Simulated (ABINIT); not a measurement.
Au2S (Pn-3m), treated twice.

```xyz
6
Lattice="5.2740 0.0000 0.0000 0.0000 5.2740 0.0000 0.0000 0.0000 5.2740" Properties=species:S:1:pos:R:3 pbc="T T T"
S     0.0000    0.0000    0.0000
S     2.6370    2.6370    2.6370
Au    1.3185    1.3185    3.9555
Au    3.9555    1.3185    1.3185
Au    1.3185    3.9555    1.3185
Au    3.9555    3.9555    3.9555
```

The cell and positions are those that the Materials Project relaxed with its own functionals (PBE, PBE+U or r2SCAN), kept fixed. Spin-orbit coupling is left out unless a run names it.

The first (ABINIT, G0W0 on LDA, norm-conserving files, 2×2×2 mesh, 222 bands, screening to 130.6 eV, Godby-Needs plasmon pole) moved the gap on the mesh from 1.99 eV to 2.51 eV.

**Question.** What gap does the second give (ABINIT, evGW on LDA, norm-conserving files, 2×2×2 mesh, 222 bands, screening to 130.6 eV, Godby-Needs plasmon pole, carried to self-consistency)?

2.79 eV, that is +0.27 eV from the first. Updating W too weakens the screening and widens the gap further.

The 2×2×2 mesh is coarse for this cell, which bears on the long-range parts of exchange and screening.

In the updated screening the q = 0 part is built from Kohn-Sham bands under a rigid shift, the other q from the quasiparticle levels.

Measured cost of this study's runs, whether or not they are used above (ABINIT, LDA, Au2S, 6 atoms, cutoff 28 Ha), on shared hosts:

| run | k-mesh | bands | screening cutoff | frequencies | hardware | runs | wall time |
| --- | --- | --- | --- | --- | --- | --- | --- |
| SCF | 4×4×4 | – | – | – | 8 MPI ranks of Intel Xeon Platinum 8488C (Sapphire Rapids) | 1 | 29 s |
| states at fixed density | 2×2×2 | 244 | – | – | 4 MPI ranks × 2 threads of Intel Xeon Platinum 8488C (Sapphire Rapids) | 1 | 61 s |
| screening | 2×2×2 | 222 | 4.8 Ha | plasmon pole | 8 MPI ranks of Intel Xeon Platinum 8488C (Sapphire Rapids) | 1 | 47 s |
| G0W0 self-energy | 2×2×2 | 222 | 4.8 Ha | plasmon pole | 8 MPI ranks of Intel Xeon Platinum 8488C (Sapphire Rapids) | 1 | 7.1 s |
| screening, one cycle | 2×2×2 | 222 | 4.8 Ha | plasmon pole | 8 MPI ranks of Intel Xeon Platinum 8488C (Sapphire Rapids) | 6 | 14 to 35 s each |
| evGW self-energy, one cycle | 2×2×2 | 222 | 4.8 Ha | plasmon pole | 8 MPI ranks of Intel Xeon Platinum 8488C (Sapphire Rapids) | 3 | 3.2 min each |

Each time is that of one step. Some steps read the files of earlier runs, which need not all be listed here.

[Paths, hosts, dates, memory and timing lines, banners, echoed tables and standing remarks are left out of the program output.]

[Logs are printed without paths, hosts, clocks, repeated set-up lines and the standing remarks that a program may print on its own settings, such as how far it seeks lower states.]

[Runs of the session that timed out or met a known fault of the program may be left out.]

[Hosts, paths, dates, database ids (printed as entryN), source tags and the programs' standing remarks are cut or masked in the printed files.]

[G0W0 gaps are taken among the corrected bands and points alone; a level outside them can change the order at an edge.]

[Where the unnamed code stands beside ABINIT at settings called matched, ABINIT's density can come from a denser mesh and the files from another edition; pairs whose starting gaps differed by over 0.03 eV were left out, so agreement reads better than it is.]
